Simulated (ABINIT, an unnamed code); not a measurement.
# Excitons of Ag3SI (Pm-3m): kernels and approximations, part 3 of 3

Aim: the absorption spectrum of Ag3SI (Pm-3m) with electron-hole interaction, and what each part of the kernel does.

ABINIT 10.8.3 and the unnamed code; PBEsol and many-body steps on it, plane waves. Known limits of the many-body steps: not at the basis limit; d shell near the gap, gap tends to lie low; no spin-orbit coupling; coarse k mesh; bindings not settled in the k mesh.

So far. Step 8 (Dielectric constant by perturbation theory): The field response gives a mean ε∞ of 8.82, which the model screening below takes as its input. Step 10 (Empty states on the mesh, 4×4×4 mesh, 52 bands): On this mesh the gap is 1.002 eV.

### Step 11. Denser, shifted k mesh (4×4×4)

This step: Bethe-Salpeter equation on PBEsol with a scissors shift, plane waves, norm-conserving pseudopotentials.

Input file run.abi:

```
acell 3*1.0 Angstrom
rprim 
  4.890000000000 0.000000000000 0.000000000000
  0.000000000000 4.890000000000 0.000000000000
  0.000000000000 0.000000000000 4.890000000000
ntypat 3
znucl 47 16 53
natom 5
typat 1 1 1 2 3
xred 
  0.500000000000 0.500000000000 0.000000000000
  0.000000000000 0.500000000000 0.500000000000
  0.500000000000 0.000000000000 0.500000000000
  0.500000000000 0.500000000000 0.500000000000
  0.000000000000 0.000000000000 0.000000000000
pp_dirpath "pseudos"
pseudos "Ag.upf, S.upf, I.upf"
ecut 37
ngkpt 4 4 4
nshiftk 1
shiftk 0.11 0.21 0.31
kptopt 3
chksymbreak 0
istwfk *1
occopt 1
irdwfk 1
optdriver 99
bs_calctype 1
mbpt_sciss 0.718 eV
bs_loband 21
nband 42
bs_exchange_term 1
bs_coulomb_term 21
bs_coupling 0
bs_algorithm 2
bs_freq_mesh 0 8 0.05 eV
zcut 0.15 eV
ecuteps 3
ecutwfn 18.5
inclvkb 2
mdf_epsinf 8.82
irdden 1
bs_haydock_niter 300
bs_haydock_tol -0.02 0
indata_prefix "in"
outdata_prefix "out"
tmpdata_prefix "tmp"
```

The run is started by

```sh
> OMP_NUM_THREADS=1 mpirun -n 4 abinit run.abi > log
```

Numbers of over 12 decimals in the logs are rounded to 6 here.

Output:

```text
.Version 10.8.3 of ABINIT. v10.8.2 released Aug 2026.

 Symmetries : space group Pm -3 m (#221); Bravais cP (primitive cubic)
[... echo of the input left out ...]
== DATASET  1 ==================================================================
-   mpi_nproc: 4, omp_nthreads: 1 (-1 if OMP is not activated)

--- !DatasetInfo
iteration_state: {dtset: 1, }
dimensions: {natom: 5, nkpt: 64, mband: 42, nsppol: 1, nspinor: 1, nspden: 1, mpw: 3025, }
cutoff_energies: {ecut:  18.5, pawecutdg:  -1.0, }
[...]
0.0500   7.9474   0.0113   6.7848   0.0051   7.4710   0.0074
   0.1000   7.9529   0.0227   6.7873   0.0102   7.4747   0.0148
[...]
0.4000   8.0682   0.1000   6.8386   0.0421   7.5495   0.0619
   0.4500   8.1027   0.1158   6.8534   0.0478   7.5712   0.0705

== END DATASET(S) ==============================================================
================================================================================

 -outvars: echo values of variables after computation  --------
           etotal      0.0000000000E+00
            nband          42
             nkpt          64
          spgroup         221
 [... the other variables as echoed above ...]

 Calculation completed.
```

Numbers from this step:

* direct gap of the transition levels: 1.851 eV
* transitions in the window: 6720
* Coulomb term of one mesh cell: 0.2372 eV

Mean over the three Cartesian directions of q; broadening 0.15 eV; transition window only. Limits: finite bands, cutoff and mesh; d shell near the gap, gap tends to lie low; no spin-orbit coupling; exciton not shown settled in the k mesh. The ε₂ by photon energy; read off at these points:

| photon energy (eV) | BSE | no electron-hole interaction | Kohn-Sham, no shift |
| --- | --- | --- | --- |
| 0.000 | 0 | 0 | 0 |
| 0.250 | 0.0376 | 0.0258 | 0.0587 |
| 0.500 | 0.0795 | 0.0536 | 0.133 |
| 0.750 | 0.132 | 0.0865 | 0.267 |
| 1.000 | 0.210 | 0.130 | 0.718 |
| 1.250 | 0.365 | 0.197 | 1.43 |
| 1.500 | 0.914 | 0.338 | 0.841 |
| 1.750 | 1.70 | 0.882 | 1.27 |
| 2.000 | 1.06 | 1.35 | 2.16 |
| 2.250 | 1.67 | 0.886 | 4.49 |
| 2.500 | 2.98 | 1.36 | 5.05 |
| 2.750 | 6.07 | 2.39 | 5.68 |
| 3.000 | 7.32 | 4.54 | 9.06 |
| 3.250 | 7.91 | 5.37 | 9.37 |
| 3.500 | 12.5 | 5.88 | 10.7 |
| 3.550 | 12.7 | 6.45 | 11.2 |
| 3.650 | 12.0 | 8.16 | 11.6 |
| 3.750 | 10.5 | 9.41 | 11.3 |
| 4.000 | 12.0 | 9.17 | 10.1 |
| 4.050 | 12.2 | 9.14 | 9.75 |
| 4.250 | 10.8 | 11.0 | 8.80 |
| 4.350 | 10.1 | 11.6 | 8.08 |
| 4.500 | 8.96 | 11.3 | 7.75 |
| 4.750 | 7.59 | 9.89 | 8.55 |
| 5.000 | 7.02 | 8.59 | 6.60 |
| 5.250 | 7.75 | 7.85 | 6.18 |
| 5.500 | 5.81 | 8.44 | 7.24 |
| 5.750 | 5.91 | 6.41 | 7.47 |
| 6.000 | 7.14 | 6.27 | 7.21 |
| 6.150 | 7.35 | 7.04 | 6.55 |
| 6.250 | 7.24 | 7.29 | 6.01 |
| 6.500 | 6.46 | 7.50 | 5.13 |
| 6.750 | 5.35 | 7.09 | 4.49 |
| 7.000 | 4.62 | 5.85 | 4.07 |
| 7.250 | 3.91 | 5.07 | 3.67 |
| 7.500 | 3.58 | 4.44 | 3.36 |
| 7.750 | 3.17 | 4.03 | 2.93 |

### Step 12. Empty states on the mesh, 4×4×4 mesh, 52 bands

This step: DFT, PBEsol, plane waves, norm-conserving pseudopotentials.

Edit run.abi of step 11 so:

```diff
@@ -23,23 +23,10 @@
 chksymbreak 0
+iscf -2
+irdden 1
 istwfk *1
-occopt 1
-irdwfk 1
-optdriver 99
-bs_calctype 1
-mbpt_sciss 0.718 eV
-bs_loband 21
-nband 42
-bs_exchange_term 1
-bs_coulomb_term 21
-bs_coupling 0
-bs_algorithm 2
-bs_freq_mesh 0 8 0.05 eV
-zcut 0.15 eV
-ecuteps 3
-ecutwfn 18.5
-inclvkb 2
-mdf_epsinf 8.82
-irdden 1
-bs_haydock_niter 300
-bs_haydock_tol -0.02 0
+nband 52
+nbdbuf 4
+tolwfr 1e-09
+nstep 60
+prtvol 0
 indata_prefix "in"
```

Output:

```text
.Version 10.8.3 of ABINIT. v10.8.2 released Aug 2026.

 Symmetries : space group Pm -3 m (#221); Bravais cP (primitive cubic)
[... echo of the input left out ...]
== DATASET  1 ==================================================================
-   mpi_nproc: 4, omp_nthreads: 1 (-1 if OMP is not activated)

--- !DatasetInfo
iteration_state: {dtset: 1, }
dimensions: {natom: 5, nkpt: 64, mband: 52, nsppol: 1, nspinor: 1, nspden: 1, mpw: 8512, }
cutoff_energies: {ecut:  37.0, pawecutdg:  -1.0, }
[...]
0.14861    0.15104    0.15151    0.24549    0.28559    0.28805    0.46064    0.46953
   0.48315    0.48798    0.49442    0.50101    0.53550    0.53920    0.54446    0.56278
   0.57534    0.65074    0.66892    0.67258
 prteigrs : prtvol=0 or 1, do not print more k-points.

== END DATASET(S) ==============================================================
================================================================================

 -outvars: echo values of variables after computation  --------
            nband          52
             nkpt          64
          spgroup         221
 [... the other variables as echoed above ...]

 Calculation completed.
```

Numbers from this step:

* gap: 1.002 eV
* k of the valence top: 0.0275, -0.4475, -0.4225
* k of the conduction bottom: 0.0275, 0.0525, 0.0775
* least direct gap: 1.134 eV
* k points computed: 64
* lowest point of the top converged band, above the valence top: 9.636 eV

On this mesh the gap is 1.002 eV.

### Step 13. Denser, shifted k mesh (4×4×4)

This step: Bethe-Salpeter equation on PBEsol with a scissors shift, plane waves, norm-conserving pseudopotentials.

Edit run.abi of step 12 so:

```diff
@@ -23,10 +23,23 @@
 chksymbreak 0
-iscf -2
+istwfk *1
+occopt 1
+irdwfk 1
+optdriver 99
+bs_calctype 1
+mbpt_sciss 0.718 eV
+bs_loband 21
+nband 42
+bs_exchange_term 1
+bs_coulomb_term 21
+bs_coupling 0
+bs_algorithm 2
+bs_freq_mesh 0 8 0.05 eV
+zcut 0.15 eV
+ecuteps 3
+ecutwfn 18.5
+inclvkb 2
+mdf_epsinf 8.82
 irdden 1
-istwfk *1
-nband 52
-nbdbuf 4
-tolwfr 1e-09
-nstep 60
-prtvol 0
+bs_haydock_niter 300
+bs_haydock_tol -0.02 0
 indata_prefix "in"
```

Output:

```text
.Version 10.8.3 of ABINIT. v10.8.2 released Aug 2026.

 Symmetries : space group Pm -3 m (#221); Bravais cP (primitive cubic)
[... echo of the input left out ...]
== DATASET  1 ==================================================================
-   mpi_nproc: 4, omp_nthreads: 1 (-1 if OMP is not activated)

--- !DatasetInfo
iteration_state: {dtset: 1, }
dimensions: {natom: 5, nkpt: 64, mband: 42, nsppol: 1, nspinor: 1, nspden: 1, mpw: 3025, }
cutoff_energies: {ecut:  18.5, pawecutdg:  -1.0, }
[...]
0.0500   7.9474   0.0113   6.7848   0.0051   7.4710   0.0074
   0.1000   7.9529   0.0227   6.7873   0.0102   7.4747   0.0148
[...]
0.4000   8.0682   0.1000   6.8386   0.0421   7.5495   0.0619
   0.4500   8.1027   0.1158   6.8534   0.0478   7.5712   0.0705

== END DATASET(S) ==============================================================
================================================================================

 -outvars: echo values of variables after computation  --------
           etotal      0.0000000000E+00
            nband          42
             nkpt          64
          spgroup         221
 [... the other variables as echoed above ...]

 Calculation completed.
```

This step gave:

| Property | Result |
| --- | --- |
| direct gap of the transition levels | 1.851 eV |
| transitions in the window | 6720 |
| Coulomb term of one mesh cell | 0.2372 eV |

Mean over the three Cartesian directions of q; broadening 0.15 eV; transition window only. Limits: finite bands, cutoff and mesh; d shell near the gap, gap tends to lie low; no spin-orbit coupling; exciton not shown settled in the k mesh. ε₂ against photon energy; read off at these points:

(Unchanged from step 11.)

### Step 14. Window without empty bands

Edit run.abi of step 13 so:

```diff
@@ -18,6 +18,6 @@
 ecut 37
-ngkpt 4 4 4
+ngkpt 2 2 2
 nshiftk 1
-shiftk 0.11 0.21 0.31
-kptopt 3
+shiftk 0 0 0
+kptopt 1
 chksymbreak 0
@@ -29,17 +29,14 @@
 mbpt_sciss 0.718 eV
-bs_loband 21
-nband 42
+bs_loband 32
+nband 35
 bs_exchange_term 1
-bs_coulomb_term 21
+bs_coulomb_term 11
 bs_coupling 0
-bs_algorithm 2
-bs_freq_mesh 0 8 0.05 eV
+bs_algorithm 1
+bs_freq_mesh 0 5 0.05 eV
 zcut 0.15 eV
-ecuteps 3
+ecuteps 3.6
 ecutwfn 18.5
 inclvkb 2
-mdf_epsinf 8.82
-irdden 1
-bs_haydock_niter 300
-bs_haydock_tol -0.02 0
+irdscr 1
 indata_prefix "in"
```

Output:

```text
.Version 10.8.3 of ABINIT. v10.8.2 released Aug 2026.

 Symmetries : space group Pm -3 m (#221); Bravais cP (primitive cubic)
================================================================================
 Values of the parameters that define the memory need of the present run
     intxc =       0    ionmov =       0      iscf =       7    lmnmax =       6
     lnmax =       6     mgfft =      36  mpssoang =       3    mqgrid =    3001
     natom =       5  nloc_mem =       1    nspden =       1   nspinor =       1
    nsppol =       1      nsym =      48    n1xccc =    2501    ntypat =       3
    occopt =       1   xclevel =       2
-    mband =          35        mffmem =           1         mkmem =           1
       mpw =        3016          nfft =       46656          nkpt =           4
================================================================================
  Rough estimation (10% accuracy) of disk space for files :
================================================================================

--------------------------------------------------------------------------------
------------- Echo of variables that govern the present computation ------------
--------------------------------------------------------------------------------
 -outvars: echo values of preprocessed input variables --------
            acell      1.8897261259E+00  1.8897261259E+00  1.8897261259E+00 Bohr

     bs_algorithm           1
     bs_freq_mesh      0.00000000E+00  1.83746611E-01  1.83746611E-03 Hartree
        bs_loband          32
      chksymbreak           0
             ecut      1.85000000E+01 Hartree
          ecuteps      3.60000000E+00 Hartree
          ecutwfn      1.85000000E+01 Hartree
-          fftalg         312
           irdscr           1
[...]
- 16.00000   6.00000  180301                  znucl, zion, pspdat
12 -116133 2 -1 1146                          pspcod,pspxc,lmax,lloc,mmax
     nproj     2     2     2
  pspatm : epsatm=    8.71840686
         --- l  ekb(1:nproj) -->
[...]
pspatm: atomic psp has been read  and splines computed

- I Generated using ONCVPSP code by D. R. Hamann
- 53.00000   7.00000  180301                  znucl, zion, pspdat
12 -116133 2 -1 1182                          pspcod,pspxc,lmax,lloc,mmax
     nproj     2     2     2
  pspatm : epsatm=   18.14238455
         --- l  ekb(1:nproj) -->
[...]
1    4.063749    0.754139
             2    4.149534    0.722940
 pspatm: atomic psp has been read  and splines computed

   7.68587579E+03                                ecore*ucvol(ha*bohr**3)
--------------------------------------------------------------------------------

 ==== K-mesh for the wavefunctions ====
 Number of points in the irreducible wedge :     4
 Reduced coordinates and weights :

     1)     0.00000000E+00  0.00000000E+00  0.00000000E+00       0.12500
     2)     5.00000000E-01  0.00000000E+00  0.00000000E+00       0.37500
     3)     5.00000000E-01  5.00000000E-01  0.00000000E+00       0.37500
[...]
Together with 48 symmetry operations and time-reversal symmetry
 yields     8 points in the full Brillouin Zone.

 ==== Q-mesh for the screening function ====
 Number of points in the irreducible wedge :     4
 Reduced coordinates and weights :

[...]
3)     5.00000000E-01  5.00000000E-01  0.00000000E+00       0.37500
     4)     5.00000000E-01  5.00000000E-01  5.00000000E-01       0.12500

 Together with 48 symmetry operations and time-reversal symmetry
 yields     8 points in the full Brillouin Zone.

--- !ERROR
message: |
    BSp%nbnds cannot be smaller than homo
    while BSp%nbnds = 35 and Dtset%nelect =    70.00

--- !ERROR
message: |
    BSp%nbnds cannot be smaller than homo
    while BSp%nbnds = 35 and Dtset%nelect =    70.00

--- from the log ---
BSp%nbnds cannot be smaller than homo
    while BSp%nbnds = 35 and Dtset%nelect =    70.00
```

The run stopped with an error.

The program's words: BSp%nbnds cannot be smaller than homo while BSp%nbnds = 35 and Dtset%nelect =    70.00

The fault put into this input: window without empty bands.

### Step 15. The runs together

| run | mesh | transitions | broadening (eV) | direct gap (eV) | lowest state (eV) | binding (eV) | mesh cell's term (eV) | tallest peak (eV) | height |
| --- | --- | --- | --- | --- | --- | --- | --- | --- | --- |
| excitons | 2×2×2 | 1008 | 0.15 | 1.622 | 1.503 | 0.119 | 0.186 | 2.45 | 44.1 |
| triplet (no exchange term) | 2×2×2 | 168 | 0.15 | 1.622 | 1.454 | 0.168 | 0.186 | - | - |
| beyond Tamm-Dancoff | 2×2×2 | 168 | 0.15 | 1.622 | 1.500 | 0.122 | 0.186 | 2.45 | 41.2 |
| model screening | 2×2×2 | 1008 | 0.15 | 1.622 | - | - | 0.474 | 2.20 | 41.6 |
| denser, shifted k mesh (4×4×4) | 4×4×4 | 6720 | 0.15 | 1.851 | - | - | 0.237 | 3.55 | 12.7 |
| denser, shifted k mesh (4×4×4) | 4×4×4 | 6720 | 0.15 | 1.851 | - | - | 0.237 | 3.55 | 12.7 |

### Step 16. What came out

```yaml
excitons: lowest state 1.503 eV (not settled in the k mesh)
triplet_no_exchange_term: lowest state 1.454 eV (not settled in the k mesh)
beyond_tamm_dancoff: lowest state 1.500 eV (not settled in the k mesh)
model_screening: tallest peak 2.2 eV
denser_shifted_k_mesh_4x4x4: tallest peak 3.5 eV
denser_shifted_k_mesh_4x4x4: tallest peak 3.5 eV
```

In words: On the 2×2×2 mesh the lowest exciton lies at 1.503 eV, 0.119 eV below the direct gap; one cell of the mesh carries a screened Coulomb term of 0.19 eV, so this binding is not shown settled. That state is dark or weak; the first strong one lies at 1.510 eV. Bindings below are those of the lowest state. Triplet (no exchange term), against «excitons (2×2×2)»: the lowest state moves by −0.048 eV (keys changed: bs_loband, nband, bs_exchange_term and bs_freq_mesh). Triplets are dark. Beyond Tamm-Dancoff, against «excitons (2×2×2)»: the lowest state stays within 0.01 eV (keys changed: bs_loband, nband, bs_coupling and bs_freq_mesh). Model screening, against «excitons (2×2×2)»: the tallest peak goes from 2.45 eV to 2.20 eV (keys changed: bs_coulomb_term, bs_algorithm, irdscr, mdf_epsinf, irdden, bs_haydock_niter and bs_haydock_tol). Denser, shifted k mesh (4×4×4), against «model screening (2×2×2)»: the tallest peak goes from 2.20 eV to 3.55 eV (keys changed: ngkpt, shiftk, kptopt, bs_loband, nband, ecuteps and the band window). Denser, shifted k mesh (4×4×4), against «denser, shifted k mesh (4×4×4)»: the tallest peak stays. For «beyond Tamm-Dancoff» the program prints the energy to 0.01 eV alone, so further digits and smaller shifts mean nothing. A rigid shift treats all transitions alike. In the G0W0 table the openings from the upper filled bands to the empty bands at the same k run from +0.40 to +0.94 eV (median +0.90), where the shift is +0.72 eV, so peaks stand off by such differences. Lines within a few meV of each other can be one level split by numerical noise, or distinct levels. Screening is static and electronic alone, and only transitions inside the band window count. The 2×2×2 mesh is coarse for this cell, which bears on the long-range parts of exchange and screening. A d shell, filled or nearly so, lies near the gap. One-shot GW converges very slowly in bands there, not always from below, and on a semilocal start the gap tends to come out low; starts rich in exact exchange can overshoot instead. The many-body steps are scalar-relativistic: spin-orbit coupling is not in them.

[Paths, hosts, dates, memory and timing lines, banners, echoed tables and standing remarks are left out of the program output.]

[Logs are printed without paths, hosts, clocks, repeated set-up lines and the standing remarks that a program may print on its own settings, such as how far it seeks lower states.]

[Runs of the session that timed out or met a known fault of the program may be left out.]

[Hosts, paths, dates, database ids (printed as entryN), source tags and the programs' standing remarks are cut or masked in the printed files.]

[G0W0 gaps are taken among the corrected bands and points alone; a level outside them can change the order at an edge.]

[Where the unnamed code stands beside ABINIT at settings called matched, ABINIT's density can come from a denser mesh and the files from another edition; pairs whose starting gaps differed by over 0.03 eV were left out, so agreement reads better than it is.]
